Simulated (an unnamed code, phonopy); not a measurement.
# K: static energy against volume, fitted and tested on a withheld row

The database entry behind the starting cell lists a temperature near 5 K, so it need not match the best structure at ambient conditions.

System: K, 1 K in the cell, space group Im-3m. From the study “Quasi-harmonic thermodynamics of K (Im-3m)”.

Method: DFT PBEsol, scalar-relativistic, plane waves, PAW (unnamed code). C_P at room temperature is 112 % of the classical 3R an atom; C_V is 102 %, and the rest is expansion work. In this metal the study includes the electrons' free energy, which adds a term that grows with temperature, so the heat capacities need not level off at 3R.

Computed values, one withheld:

| volume (Å³/atom) | static energy (meV/atom) |
| --- | --- |
| 70.92 | 0.00 |
| 71.989 | 0.19 |
| 73.431 | ? |
| 74.72 | 2.19 |
| 76.032 | 3.85 |
| 77.366 | 5.95 |

**Question.** What static energy should the row at volume = 73.431 Å³/atom hold? Fit a suitable law to the other rows.

**Law.** Energy against volume follows the Birch–Murnaghan form, which is a polynomial in the Eulerian strain: second order (which fixes B′ at 4), a parabola in t = (V/74.72)^(−2/3) − 1. In symbols, E = c0 + c1 t + c2 t², with static energy in meV/atom.

**Fit.** Least squares on 5 rows gives c0 = 2.1913, c1 = -123.736 and c2 = 1748.66.

| volume (Å³/atom) | t | computed | fit | computed − fit |
| --- | --- | --- | --- | --- |
| 70.92 | 0.035409 | 0.00 | 0.002 | -0.002 |
| 71.989 | 0.025134 | 0.19 | 0.186 | 0.004 |
| 74.72 | 0 | 2.19 | 2.191 | -0.001 |
| 76.032 | -0.011537 | 3.85 | 3.852 | -0.002 |
| 77.366 | -0.022933 | 5.95 | 5.949 | 0.001 |

The slope vanishes at t = 0.03538, so the minimum lies at V = 74.72 × (1 + t)^(−3/2) = 70.92 Å³/atom. There B = V d²E/dV² = (4/9)(1 + t)² (d²E/dt²) / V = 3.76 GPa.

**Prediction.** At volume = 73.431 Å³/atom, t = 0.011669, so the law predicts 0.986 meV/atom. The computed value is 0.99 meV/atom, within one unit of its last digit of the prediction. The row lies between fitted rows, so this is an interpolation. The miss is of the size of the rounding of the printed values.

Wall times in the study that this comes from, which may hold more runs than are used here (unnamed code, PBEsol, K, 1 atom), all on 4 threads of Arm Neoverse V1, shared host:

| run | k-mesh | cutoff | q-mesh | runs | wall time |
| --- | --- | --- | --- | --- | --- |
| SCF | 6×6×6 | 420 eV | – | 1 | 1.1 s |
| cell relaxation | 12×12×12 | 420 eV | – | 2 | 2.3 to 4.1 s each |
| cell relaxation | 12×12×12 | 550 eV | – | 1 | 3.4 s |
| DFPT phonons and thermal expansion | 12×12×12 | 550 eV | 4×4×4 | 1 | 21 min |
| DFPT phonons and thermal expansion | 20×20×20 | 487.2 eV | 4×4×4 | 1 | 76 min |
| DFPT phonons and thermal expansion | 12×12×12 | 487.2 eV | 4×4×4 | 1 | 18 min |

[Hosts, paths, dates, database ids (printed as entryN), source tags and the programs' standing remarks are cut or masked in the printed files.]

[A step with changed settings may run another functional than the one named; its input shows which.]
